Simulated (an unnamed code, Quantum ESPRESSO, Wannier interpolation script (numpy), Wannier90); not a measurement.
**Tl: spin Hall conductivity from Wannier functions**

How well does Tl turn a charge current into a spin current?

Main program and level: unnamed code; PBEsol, plane waves, spinors with spin–orbit coupling; Wannier interpolation.

This is a report of a sequence of runs, with most program output left out.

**1. Set-up**

The structure is cubic, space group Im-3m (No. 229). The conventional cell has a = 3.912 Å, b = 3.912 Å, c = 3.912 Å, α = 90.00°, β = 90.00°, γ = 90.00°. Nearest to Tl lie 8 Tl at 3.39 Å.

The cell is taken from the Materials Project. This is not the structure that the element takes at ambient conditions.

**2. Self-consistent run**

A spin Hall current needs spin–orbit coupling here, so the states are spinors from the start. The run fixes the density and the energy scale for the windows of the Wannier step. A path through the zone is solved too, as a test for the model.

input.yaml reads:

```yaml
crystal:
  lattice:
    - [-1.9559951735, 1.9559951735, 1.9559951735]
    - [1.9559951735, -1.9559951735, 1.9559951735]
    - [1.9559951735, 1.9559951735, -1.9559951735]
  atoms:
    - { symbol: Tl, position: [0.0, 0.0, 0.0] }
kpoints:
  mp_grid: { grid: [8, 8, 8] }
  band_path:
    path:
      - [0.0, 0.0, 0.0]
      - [0.5, -0.5, 0.5]
      - [0.0, 0.0, 0.5]
      - [0.0, 0.0, 0.0]
      - [0.25, 0.25, 0.25]
      - [0.5, -0.5, 0.5]
    npoints: 15
scf:
  occupations: { method: fermi_dirac, width: 0.05 }
  n_extra_bands: 7
  max_iter: 120
hamiltonian:
  xc: pbesol
magnetization:
  noncollinear: true
  spin_orbit: true
output:
  write_bands: true
  eigenvalues: true
checkpoint:
  write: ck
```

Started as:

```sh
$ dft run input.yaml --threads 2 --pin off --max-ram 6144MiB --backend cpu --events-out ev --progress --plain --runs-dir out
```

Run time: 3.6 s. Hardware: 2 threads of Arm Neoverse V1, shared host; peak memory 0.33 GiB.

Read from the output:

| Property | Result |
| --- | --- |
| Fermi energy | 9.403 eV |

The run, held to time reversal, converged; its Fermi energy lies at 9.40 eV on this program's zero.

**3. The Wannier set**

The dense sums are done on a tight-binding model made from this coarse mesh. The frozen window covers the Fermi energy, where the model has to be best; the outer window reaches high to give the trial orbitals states to project on.

Trial orbitals: Tl 6s, Tl 6p and Tl 5d (18 spinor functions). The windows are counted from the Fermi energy of the run before: outer to 16.5 eV above it, frozen to 0.9 eV.

input.yaml, the sections that differ from step 2:

```yaml
kpoints:
  mp_grid: { grid: [8, 8, 8] }
checkpoint:
  read: ck
output:
  wannier:
    kmesh: [5, 5, 5]
    projections:
      - { species: Tl, l: s, shell: 6 }
      - { species: Tl, l: p, shell: 6 }
      - { species: Tl, l: d, shell: 5 }
    seedname: w
    disentanglement: { window: [-4.09, 25.9], frozen_window: [-4.09, 10.3] }
# crystal, scf, hamiltonian, magnetization: as in step 2
```

Elapsed: 5 s, on 2 threads; peak memory 0.38 GiB.

The run wrote the overlaps, projections and energies for the next step.

**4. Berry-phase sums**

Now the model is summed over the zone. Several meshes show the convergence; the finer ones use the symmetry of the state to skip equivalent points.

A script picks the subspace from the projections, lowers the spread by a short descent, and takes spin and orbital operators from the orthonormalised projections. Pairs of states closer than 0.02 eV are damped in the spin and orbital sums (the key broadening serves the optics alone). Meshes are rounded to multiples of the Wannier mesh, and the results are averaged over the point group, which imposes its zeros and equalities. The tops of the windows are set anew from the energies on the Wannier mesh. 

berry.in reads:

```
seed = w
model = projections
fermi_energy = 9.40317
temperature = 300
threads = 2
electrons = 13
meshes = 35 35 35  75 75 75  115 115 115
reduce_mesh = true
outer_window = -4.09 25.70
frozen_window = -4.09 11.98
subspace_iterations = 15
spread_steps = 150
start = atomic
broadening = 0.1
bands_file = bands.tsv
path = 0 0 0  0.5 -0.5 0.5  -0 0 0.5  0 0 0  0.25 0.25 0.25  0.5 -0.5 0.5
check_window = 1.5
```

Started as:

```sh
$ python berry.py berry.in
```

Wall time 32 s (2 threads); peak memory 0.2 GiB; 61 s of CPU time.

The model misses the run's bands near the Fermi energy by more than 50 meV r.m.s. or 400 meV, so its sums are not taken as properties.

Numbers from this step:

```yaml
least_singular_value_of_the_projections: 0.3463
miss_along_the_path_near_the_fermi_energy_r_m_s: 0.2296 eV
miss_along_the_path_near_the_fermi_energy_largest: 0.5691 eV
```

**5. Another try**

This run tests a mistake that is easy to make.

berry.in reads:

```
seed = w
model = projections
fermi_energy = 9.40317
temperature = 300
threads = 2
meshes = 35 35 35  75 75 75
reduce_mesh = true
outer_window = -4.09 25.70
subspace_iterations = 15
spread_steps = 150
start = atomic
broadening = 0.1
use_projections = 1 3
frozen_window = -4.09 8.40
bands_file = bands.tsv
path = 0 0 0  0.5 -0.5 0.5  -0 0 0.5  0 0 0  0.25 0.25 0.25  0.5 -0.5 0.5
check_window = 1.5
```

Started as:

```sh
$ python berry.py berry.in
```

It took 1.1 s on 2 threads; peak memory 0.2 GiB.

The run ended with an error.

The program's message: “Error: more frozen states than functions at some k-point”

The change that led to it: use_projections = "1 3" and frozen_window = "-4.09 8.40".

Without p functions the model has too few functions for the states around the Fermi energy. The p orbitals have to be projected too.

**6. Another try**

Changes to input.yaml since step 3:

```diff
@@ -28,2 +28,10 @@
     seedname: w
-    disentanglement: { window: [-4.09, 25.9], frozen_window: [-4.09, 10.3] }
+    disentanglement:
+      window: [-4.09, 25.9]
+      frozen_window: [-4.09, 24.9]
+      conv_tol: 1.0e-07
+      mix: 1.0
+    minimise: true
+    conv_tol: 1.0e-05
+    max_iter: 1500
+    write_tb: true
```

Started as:

```sh
$ dft run input.yaml --threads 2 --pin off --max-ram 6144MiB --backend cpu --events-out ev --progress --plain --runs-dir out
```

Elapsed: 5 s, on 2 threads; peak memory 0.38 GiB.

The run ended with an error.

The program's message: “Error: <dir> frozen window holds 30 > num_wann = 18 bands at ik = 0 (ik counts from 0, the k-points of the .win, .mmn and .eig files from 1)”

The fault put into the input: frozen window far too high.

Every frozen state needs a function of its own; a window this high holds far more states than there are functions. It has to end a few eV above the Fermi energy.

**7. Summary of results**

```yaml
hall_conductivities: none obtained
```

In words: No Hall value is taken from this chain: the model missed its limits, as told above.

[Logs and program files are shortened in this print: banners, set-up blocks, solver, clock and traceback lines can be left out without a mark of their own.]

[Logs are printed without paths, hosts, clocks, repeated set-up lines and the standing remarks that a program may print on its own settings, such as how far it seeks lower states.]

[Hosts, paths, dates, database ids (printed as entryN), source tags and the programs' standing remarks are cut or masked in the printed files.]

[Where a cell is said to come from a database of computed structures, the database is the Materials Project.]

[Lattice constants of own cells that a recipe calls measured were typed without a cited source.]

[This study's Quantum ESPRESSO runs used version 7.5.]
